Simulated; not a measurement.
# Charge state +1 of Sb_O in ZnO (P6_3mc), part 2 of 2

How does the lattice of ZnO (P6_3mc) respond to Sb_O at charge +1, and which states lie at the filling edge? The model is a cell of 72 host atoms with 1 O taken out and 1 Sb put in.

Plane-wave PAW DFT, r2SCAN; relaxation and single points of a defect supercell at fixed charge in a uniform background.

So far: The starting structure; Geometry, r2SCAN.

### 3. Single point on the relaxed structure

Level of this step: plane-wave PAW DFT, r2SCAN; single point of a charged defect supercell on the structure relaxed with r2SCAN; PAW set soft_1.

The relaxed structure is kept and the sampling changed to a 2×2×2 shifted mesh. This run also reports how far each state near the gap is spread.

The sampling is now a 2×2×2 shifted mesh.

The input, qp1.point/input.yaml:

```yaml
crystal:
  checkpoint: "../qp1.relax_smeared.run"
  host: checkpoint
total_charge: 1
basis:
  ecutwfc: 500
  xc_grid: 2
hamiltonian:
  xc: r2scan
  pseudopotentials: { kind: paw, paw: { folder: soft_1 } }
kpoints:
  mp_grid: { grid: [2, 2, 2], shift: [0.5, 0.5, 0.5] }
scf:
  occupations: { method: fermi_dirac, width: 0.01 }
  max_iter: 100
output:
  forces: true
  eigenvalues: true
  charged_corrections:
    epsilon: [5.3, 5.3, 5.34]
    static_epsilon: [10.07, 10.07, 10.93]
    defect_position: [0.555556, 0.444444, 0.439946]
  eigenstates: { localisation: true }
  populations: true
  band_densities: [{ bands: [v1, v1] }, { bands: [c1, c1] }]
  write_density: true
  write_potential: true
  volumetric_format: npy
checkpoint:
  read: "../qp1.relax_smeared.run"
  write: "../qp1.point.run"
  compress: false
  write_wavefunctions: false
  write_every: 100000
```

Run with:

```
dft run input.yaml --threads 4 --pin off --max-ram 15073MiB --backend cpu --events-out ev --progress --plain --runs-dir out
```

Numbers of over 12 decimals in the logs are rounded to 6 here.

What it wrote:

```text
[...]
crystal.checkpoint: the structure is that of <dir>, a `relax` run, at its step 16: its result, under r2scan at a charge of 1 e; 72 atoms read, 0 with a starting moment; crystal.structure_sha256 for this input is
[...]
Crystal: 72 atoms, lattice volume = 850.248 Å³
Basis set: ecut = 500 eV, 21561 PW (Γ), exchange–correlation on 144×144×160 points (8 copies of the dense FFT grid, shifted against one another)
Bands: 400, of which v1, the nominal top of the filled ones, is band 328 counted from 1 (327 counted from 0)
Symmetry: 1 space group operations
[...]
k-points: 4 of 8 (time reversal used)
[...]
Stability of the state it starts from, as read at its close in the unpolarized treatment: not read negative (Ritz values of 1 − χ₀K, real part plus size of imaginary part, from 1.1 to 1.2, by its mixing steps under no symmetry)
[...]
SCF iter   8: F=-146151.722443 eV  HF=-146151.722443 eV  |F-HF|=1.25e-8  |Δ(HF+E_count)|=   1.39e-8  Δρ=1.42e-6  dr2=1.71e-8  dr2_τ=4.37e-10  ethr=1.52e-11  ⟨swp⟩=10.0  Hψ=11305  notcnv=0
SCF 1 converged in 8 iterations: F = -146151.722443 eV  dr2 = 1.71e-8
[...]
SCF converged after 8 iterations
Free energy (F): -146151.722443 eV
[...]
Internal energy: -146151.722443 eV  (E = F + TS)
E sigma→0 (E₀):  -146151.722443 eV
Fermi energy:    8.698023 eV
[...]
--- Forces (eV/Å), atoms counted from 1 ---
  atom   1  Zn    -0.01235477     0.00519611     0.01096333
  atom   2  Zn     0.01486052    -0.00865751     0.01043970
  [... 24 atoms left out ...]
  atom  27  O      0.00598564    -0.00463632    -0.01359782
  [... 2 atoms left out ...]
  atom  30  Zn     0.01307686    -0.00454307    -0.00525773
  [... 1 atom left out ...]
  atom  32  O     -0.00005549     0.00888242     0.00646089
  atom  33  Zn    -0.00641635    -0.00517231    -0.01005035
  [... 1 atom left out ...]
  atom  35  Sb     0.01965555    -0.01326584    -0.03862999
  atom  36  O      0.03539495    -0.01880773     0.01420376
  atom  37  Zn    -0.00525192    -0.00077301     0.00095482
  atom  38  Zn    -0.00445422     0.01227356     0.01225311
  [... 20 atoms left out ...]
  atom  59  O     -0.00556479     0.00361626    -0.00595436
  [... 2 atoms left out ...]
  atom  62  Zn     0.00993982     0.00032886     0.00022072
  [... 10 atoms left out ...]
  max |Σ_I F_I| component: 7.58e-3 eV/Å
[...]
F Makov-Payne    = n/a  (the rows are of the electrons' constant alone; dft place-levels tells what screens the charge)
[...]
--- Band table (eV) ---
[...]
[... further k-points left out ...]
--- Löwdin populations: 72 sites ---
  site symbol       q [e]
     0     Zn     10.5100
     1     Zn     10.5098
  [... 24 atoms left out ...]
    26      O      7.2953
  [... 2 atoms left out ...]
    29     Zn     10.5818
  [... 1 atom left out ...]
    31      O      7.2952
    32     Zn     10.5647
  [... 1 atom left out ...]
    34     Sb     15.6711
    35      O      7.1287
    36     Zn     10.5225
    37     Zn     10.5820
  [... 20 atoms left out ...]
    58      O      7.2959
  [... 2 atoms left out ...]
    61     Zn     10.5835
  [... 10 atoms left out ...]
  spilling = 0.009065 (of n_electrons = 656.000000)
--- Band densities, each state counted as filled ---
  window                                       electrons  max residual (eV)  cut levels
  bands: [v1, v1]                               2.000000             2.1e-9           0
  bands: [c1, c1]                               2.000000             1.7e-4           0
```

Run time: 3.6 min. Hardware: 4 threads of Arm Neoverse V1, shared host; peak memory 7.5 GiB; 14 min of CPU time.

Under r2SCAN at a 2×2×2 shifted mesh the largest force component on this structure is 0.04 eV/Å.

States next to the filling edge at the first k-point, on the run's own zero (eigenstates.tsv). The participation number counts the atoms that a state is spread over, of 72; bands count from 0.

| spin | band | energy (eV) | occupation | participation | largest share on | share |
| --- | --- | --- | --- | --- | --- | --- |
| both | 322 | 6.854 | 2.00 | 50.8 | O44 | 0.04 |
| both | 323 | 6.901 | 2.00 | 46.6 | O56 | 0.05 |
| both | 324 | 7.055 | 2.00 | 52.1 | O20 | 0.03 |
| both | 325 | 7.071 | 2.00 | 53.3 | O23 | 0.03 |
| both | 326 | 8.092 | 2.00 | 6.6 | Sb35 | 0.35 |
| both | 327 | 8.247 | 2.00 | 7.4 | Sb35 | 0.31 |
| both | 328 | 9.234 | 0.00 | 9.5 | Sb35 | 0.27 |
| both | 329 | 10.091 | 0.00 | 66.8 | Sb35 | 0.04 |
| both | 330 | 10.861 | 0.00 | 61.7 | O39 | 0.03 |
| both | 331 | 10.981 | 0.00 | 59.2 | Zn37 | 0.03 |
| both | 332 | 11.269 | 0.00 | 66.9 | Zn17 | 0.02 |

Under r2SCAN at the first k-point of a 2×2×2 shifted mesh, the highest filled state is spread over 7 of 72 atoms, and the lowest empty one, 0.99 eV above it, is spread over 9 of 72 atoms.

Valence electrons by atom (Löwdin), nearest atoms first, with the excess over far atoms of the same element, which can also hold differences between inequivalent host sites (the log counts sites from 0):

| atom | distance from the centre (Å) | electrons | excess |
| --- | --- | --- | --- |
| Sb35 | 0.58 | 15.671 | - |
| Zn62 | 2.23 | 10.583 | 0.068 |
| Zn30 | 2.24 | 10.582 | 0.066 |
| Zn38 | 2.38 | 10.582 | 0.067 |
| O36 | 2.85 | 7.129 | -0.182 |
| Zn33 | 2.99 | 10.565 | 0.049 |
| O27 | 3.20 | 7.295 | -0.016 |
| O59 | 3.21 | 7.296 | -0.015 |

Smooth density of the highest filled band in the ac plane at fractional y = 0.444, through the centre, with atoms of Zn and O and Sb within 0.45 Å of it.

Ten steps, logarithmic in the rise over the least value, from '_' (-0.06 × 1e-2 Å⁻³) to '@' (9.21 × 1e-2 Å⁻³), each cell a mean:
```
..........::::::............::==--............--==::..
............----..............::..............--==::..
................................................::::..
......................................................
............::................::......................
..........--==::............--==::............::--....
..........::::..............::--..............::::....
......................................................
........................::::::::......................
..................::--========--::::..................
..::::..........::==++********++==------::............
::::::----::++==::==**##%%%%##**========--..::::::----
--::--++##%%@@%%==--**%%@@%%##++==++++++--::**%%####++
--::--++%%%%@@%%==--**%%@@%%%%**++####++--::##@@%%##++
::::::==++======::--**%%%%%%@@@@##%%%%**==::==++------
....::::::........--++******##%%@@@@%%**==::..........
..........::::......::==++**##%%@@%%##++==::..........
..........--++--......::--++**######++==::......::....
..........::--::::------::::====++==--................
................::::----::....**@@**::..::............
....................::::....__++@@**::................
..............................--++--..................
................................::::..................
..............................::......................
```
Columns run along a (9.7 Å), rows up along c (10.4 Å). Atoms in or near the plane, at fractional coordinates: Zn at (0.22, 0.26), O at (0.21, 0.45), Zn at (0.21, 0.76), O at (0.23, 0.95), Zn at (0.59, 0.16), Sb at (0.54, 0.39), Zn at (0.56, 0.75), O at (0.56, 0.95), Zn at (0.90, 0.25), O at (0.89, 0.44), Zn at (0.89, 0.75), O at (0.90, 0.93).

Smooth density of the lowest empty band in the ac plane at fractional y = 0.444, through the centre, with atoms of Zn and O and Sb within 0.45 Å of it.

Ten steps, logarithmic in the rise over the least value, from '0' (0.01 × 1e-2 Å⁻³) to '9' (9.00 × 1e-2 Å⁻³), each cell a mean:
```
001014873022036741011013331
001124542000025542111025541
001123200000001222111013310
001122110000000111111100000
000111211000011211111110000
000013310000013421101112310
000000100000002311000002200
000000000000011121010001100
000000000000123443200001100
111100000000135666543210000
222221000110246788765310001
222343120122157899876334312
333467762245436899975279754
322356973468748989875179875
322113542579988966653034344
211000013579998522322000122
110001223346899874100000111
100003542123468875200002321
000002322125425543200001210
000002334311112575200011111
000002344443333364100001110
000001234454432021000000000
011000012454421000000000000
011003541244213410011000000
```
Columns run along a (9.7 Å), rows up along c (10.4 Å). Atoms in or near the plane, at fractional coordinates: Zn at (0.22, 0.26), O at (0.21, 0.45), Zn at (0.21, 0.76), O at (0.23, 0.95), Zn at (0.59, 0.16), Sb at (0.54, 0.39), Zn at (0.56, 0.75), O at (0.56, 0.95), Zn at (0.90, 0.25), O at (0.89, 0.44), Zn at (0.89, 0.75), O at (0.90, 0.93).

Electrostatic potential energy in the ac plane at fractional y = 0.444, through the centre, with atoms of Zn and O and Sb within 0.45 Å of it. With pseudopotentials it is smooth inside the atoms' cores, unlike the true potential.

Ten even steps from '0' (-51 eV) to '9' (12 eV), each cell a mean:
```
988973248988973238999985348
999983248999984248999983237
999997789999998789999996569
999987789999998889999998889
999841148999963248999974348
999720016999830016999840015
999851148999841027999841016
999987789999986579999985468
999999999999999999999999999
999999999999999999999999999
999999999999999999999999999
988997799999998899999998899
999963369999865578999973359
999962369998633347999963249
999996799998533336999996689
999997789998633347999998789
999962137999865679999963237
999840005999998889999840005
999951026999998545899951016
999987679999995101599986568
999999999999985101599999999
999999999999998545899999999
999999999999999989999999999
988997689978997679999999999
```
Columns run along a (9.7 Å; values clipped at the 3rd and 97th percentile), rows up along c (10.4 Å). Atoms in or near the plane, at fractional coordinates: Zn at (0.22, 0.26), O at (0.21, 0.45), Zn at (0.21, 0.76), O at (0.23, 0.95), Zn at (0.59, 0.16), Sb at (0.54, 0.39), Zn at (0.56, 0.75), O at (0.56, 0.95), Zn at (0.90, 0.25), O at (0.89, 0.44), Zn at (0.89, 0.75), O at (0.90, 0.93).

From the caveats of place-levels on the r2SCAN run of this state at a 2×2×2 shifted mesh, each cut to its opening words:

- charge +1: it parts from the run at its places by a charge that spreads by about 1.9 Å along one vector (1.8 Å or more is wide), by its potential at epsilon [5.3, 5.3, [...]
- charge +1: its displacements don't fall off away from the defect: farther atoms stand 0.097 Å off the host's places

### 4. Results

```yaml
charge: +1
total_moment: none, the run has no spin polarisation
energy_over_the_lowest_state_of_this_charge_uncorrected: 0.24 eV
energy_gained_in_the_first_finished_relaxation_of_this_state_as_set_up: 9.78 eV, from the randomly displaced start
largest_displacement_from_the_ideal_sites: 1.09 Å
neighbours_of_sb35: O 2.30, Zn 2.48, Zn 2.51, Zn 2.54, Zn 2.54, O 3.22, O 3.22, O 3.24, O 3.25 Å
correction_by_place_levels_image_charge_and_alignment_r2scan: 0.56 eV
move_of_sb35_off_its_site: 0.58 Å
highest_filled_state_at_the_first_k_point: spread over 7 of 72 atoms
lowest_empty_state_at_the_first_k_point: 0.99 eV above it, spread over 9 of 72 atoms
```

What this shows: At charge +1 the cell relaxes by 9.78 eV from its start (a figure that depends in part on that start) in its first finished relaxation; after the last one (r2SCAN) atoms stand up to 1.09 Å from the ideal sites; at the first k-point the highest filled state is spread over 7 of 72 atoms and the lowest empty one lies 0.99 eV above it. place-levels (r2SCAN) holds charge +1 at 2 μB (lowest) and 0 μB (0.25 eV over the lowest), and puts (+1/0) at 1.01 eV above the valence top, with a gap of 1.23 eV. Another run of this charge, with another spin or start, lies 0.24 eV lower under r2SCAN at a 2×2×2 shifted mesh, so this is not the ground state. The energy fell by 9.781 eV from the randomly displaced start; against the sites as typed, Zn33 ends farthest off, by 1.09 Å, once the mean shift is taken out. Fixed occupations did not converge here, and a width of 0.01 eV did. Limits: r2SCAN makes the gap too small and tends to spread out bound carriers; spin–orbit coupling, which can matter with heavy atoms, is left out.

[Logs are printed without paths, hosts, clocks, repeated set-up lines and the standing remarks that a program may print on its own settings, such as how far it seeks lower states.]

[Hosts, paths, dates, database ids (printed as entryN), source tags and the programs' standing remarks are cut or masked in the printed files.]

[A defect's name tells the site on which it was built; relaxed atoms can leave that site.]

[For some hosts the program warned that the k-mesh of the response run may be too coarse for force constants and the static dielectric constant; such warnings are not shown here.]
